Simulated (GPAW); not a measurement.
## Sc: plasmons and their dispersion

Wanted: the plasmon energy of Sc and how it moves with q.

Method: DFT, PBE, plane-wave PAW (GPAW data sets), scalar-relativistic, RPA, finite momentum transfer, in GPAW 26.7.0.

**1. Starting point**

Symmetry: P6_3/mmc, No. 194, hexagonal system. Conventional cell: a = 3.309 Å, b = 3.309 Å, c = 5.273 Å, α = 90.00°, β = 90.00°, γ = 120.00°. Nearest to Sc lie 12 Sc at 3.26 to 3.31 Å.

Structure file:

```xyz
2
Lattice="3.3090 0.0000 0.0000 -1.6545 2.8657 0.0000 0.0000 0.0000 5.2733" Properties=species:S:1:pos:R:3 pbc="T T T"
Sc    1.6545    0.9552    3.9550
Sc    0.0000    1.9105    1.3183
```

**2. Bands for the response**

At the fixed density, many empty bands are solved on the mesh of the response, since the spectrum sums over them.

This step: DFT, PBE, plane-wave PAW (GPAW data sets), scalar-relativistic, bands at fixed density (GPAW 26.7.0).

Contents of nscf.py:

```python
from ase.dft.bandgap import bandgap
from gpaw import GPAW, FermiDirac

calc = GPAW('gs.gpw').fixed_density(kpts={'size': (15, 15, 8), 'gamma': True}, nbands=55, convergence={'bands': 49},
                                    occupations=FermiDirac(0.05), txt='nscf.txt')
print('gap (eV)', bandgap(calc, output=None)[0])
print('direct gap (eV)', bandgap(calc, direct=True, output=None)[0])
print('top band over the Fermi level (eV)', min(calc.get_eigenvalues(kpt=k)[48] for k in range(len(calc.get_ibz_k_points()))) - calc.get_fermi_level())
calc.write('full.gpw', mode='all')
```

On the command line:

```sh
$ OMP_NUM_THREADS=1 python nscf.py
```

Numbers of over 12 decimals in the logs are rounded to 6 here.

Output:

```text
Diagonalizing LCAO Hamiltonian
Converting LCAO to pw mode
convergence criteria:
- Maximum integral of absolute [eigenst]ate change: 4e-08 eV^2 / valence electron
maximum number of iterations: 150

SCF iterations
|iter     |      energy | eigst |  dens |
|iter:   1||             | +3.82 |       |
|iter:   2||             | +2.57 |       |
|iter:   3||             | +1.70 |       |
[...]
|iter:  13||             | -6.73 |       |
|iter:  14||             | -7.25 |       |
|iter:  15||             | -7.60c|       |
SCF steps: 15
  __  _  _
 | _ |_)|_||  |
 |__||  | ||/\| - 26.7.0

Versions:
  Python: 3.12.14
  ASE:    3.29.0
  Numpy:  2.5.5
  Scipy:  1.18.1
  Libxc:  7.0.0

Input parameters:
  mode=PW(ecut=500.0),
  convergence={'bands': 49},
  gpts=array([18, 18, 28]),
  kpts=MonkhorstPack(size=(15, 15, 8), gamma=True),
  maxiter=150,
  nbands=55,
  occupations=Occupations(name='fermi-dirac', width=0.05, fixmagmom=False),
  parallel={},
  xc=XC(name='PBE')

--- standard output ---
gap (eV) 0.0
direct gap (eV) 0.0
top band over the Fermi level (eV) 34.507040
```

It took 11 min on 1 thread of Intel Xeon at 2.50GHz (Skylake/Cascade Lake), shared host; peak memory 0.41 GiB.

**3. Loss at finite momentum**

At finite momentum transfer the loss function −Im 1/ε shows plasmons and single-particle transitions.

This step: DFT, PBE, plane-wave PAW (GPAW data sets), scalar-relativistic, RPA, finite momentum transfer (GPAW 26.7.0).

Contents of eels.py:

```python
import numpy as np
from gpaw.response.df import DielectricFunction

df = DielectricFunction('full.gpw', frequencies={'type': 'nonlinear', 'domega0': 0.03, 'omega2': 8},
                        ecut=50,
                        eta=0.15,
                        nbands=49,
                        txt='df.txt')
for i, q_c in enumerate([[0.0666666667, 0.0000000000, 0.0000000000], [0.1333333333, 0.0000000000, 0.0000000000], [0.2000000000, 0.0000000000, 0.0000000000], [0.2666666667, 0.0000000000, 0.0000000000], [0.3333333333, 0.0000000000, 0.0000000000], [0.4000000000, 0.0000000000, 0.0000000000]]):
    df.get_eels_spectrum(xc='RPA', q_c=np.array(q_c), filename=f'eels_{i}.csv')
```

On the command line:

```sh
$ OMP_NUM_THREADS=1 python eels.py
```

Output:

```text
Using integrator: PointIntegrator
NonLinearFrequencyDescriptor(from 0.000 to 89.957 eV, 531 points)
Nonperiodic BCs:  [False False False]
Using integrator: PointIntegrator
NonLinearFrequencyDescriptor(from 0.000 to 89.957 eV, 531 points)
Nonperiodic BCs:  [False False False]
Using integrator: PointIntegrator

Calculating chi0 body with:
    Ground state adapter containing:
    Number of spins: 1
    Number of kpoints: 1800
    Number of irreducible kpoints: 192
    Number of completely occupied states: 8
    Number of partially occupied states: 14

    Linear response parametrization:
    q_c: [0.0666666667, 0.0, 0.0]
    Number of frequency points: 531
    Planewave cutoff: 50.0
    Number of bands: 49
    Number of planewaves: 37
    Broadening (eta): 0.15

Integrating chi0 body.

Symmetries of q_c:
    Direct symmetries (Uq -> q): 2
    Indirect symmetries (TUq -> q): 0
In total 2 allowed symmetries.

960 groups of equivalent kpoints. 46.666667% reduction.

Integral kind: spectral function
```

It took 23 min on 1 thread; peak memory 0.25 GiB.

This step gave:

```
centre of weight of the strongest loss peak in the window : 13.19 eV
```

The loss function −Im 1/ε(q,E) has structure finer than the step of the table below, so its rows give means over 2 eV, whole bins alone (the curve runs from 0 to 34.3 eV). Peaks (eV: height): q = 0.15 Å⁻¹ 12.9: 3.10; q = 0.29 Å⁻¹ 13.0: 2.89; q = 0.44 Å⁻¹ 13.6: 2.74; q = 0.58 Å⁻¹ 13.7: 2.43; q = 0.73 Å⁻¹ 14.0: 1.92, 15.6: 1.97.

The momentum lies along (0.87, 0.50, 0.00); shown as far as the bands summed reach, 34 eV; sum at mesh points, not converged in k. Table of loss function −Im 1/ε(q,E) by energy loss; means over each step:

```csv
energy loss (eV),q = 0.15 Å⁻¹,q = 0.29 Å⁻¹,q = 0.44 Å⁻¹,q = 0.58 Å⁻¹,q = 0.73 Å⁻¹,q = 0.88 Å⁻¹
2,0.0581,0.0593,0.0622,0.0671,0.0747,0.0846
4,0.179,0.179,0.177,0.182,0.191,0.199
6,0.246,0.293,0.343,0.368,0.372,0.359
8,0.275,0.287,0.311,0.340,0.360,0.367
10,0.596,0.546,0.491,0.466,0.450,0.439
12,1.99,1.80,1.49,1.12,0.852,0.663
14,2.36,2.33,2.24,2.02,1.64,1.27
16,0.784,0.882,1.06,1.31,1.53,1.53
18,0.274,0.296,0.337,0.396,0.489,0.641
20,0.127,0.138,0.156,0.189,0.235,0.303
22,0.0889,0.0931,0.102,0.114,0.132,0.164
24,0.0584,0.0605,0.0631,0.0673,0.0769,0.0916
26,0.0486,0.0503,0.0525,0.0576,0.0645,0.0734
28,0.0994,0.100,0.104,0.108,0.110,0.110
30,0.221,0.206,0.200,0.195,0.185,0.176
32,0.188,0.166,0.157,0.148,0.138,0.130
```

**4. Results**

| Item | Value |
| --- | --- |
| centre of weight of the strongest loss peak in the window (loss at finite momentum, q = 0.15 per Å) | 13.2 eV |

At q = 0.15 Å⁻¹ the loss function has distinct maxima near 4.9 eV and 12.9 eV. Loss at finite momentum: the centre of weight of the main loss peak, taken over the points above half height, moves from 13.2 eV at q = 0.15 Å⁻¹ to 15.3 eV at 0.88 Å⁻¹. Heights and fine structure depend on the k-mesh and the broadening typed. The window ends at 34 eV, and stronger loss can lie above it. 

[Machine, clock and banner lines and Python warnings are left out of the logs.]

[Logs are printed without paths, hosts, clocks, repeated set-up lines and the standing remarks that a program may print on its own settings, such as how far it seeks lower states.]

[Hosts, paths, dates, database ids (printed as entryN), source tags and the programs' standing remarks are cut or masked in the printed files.]
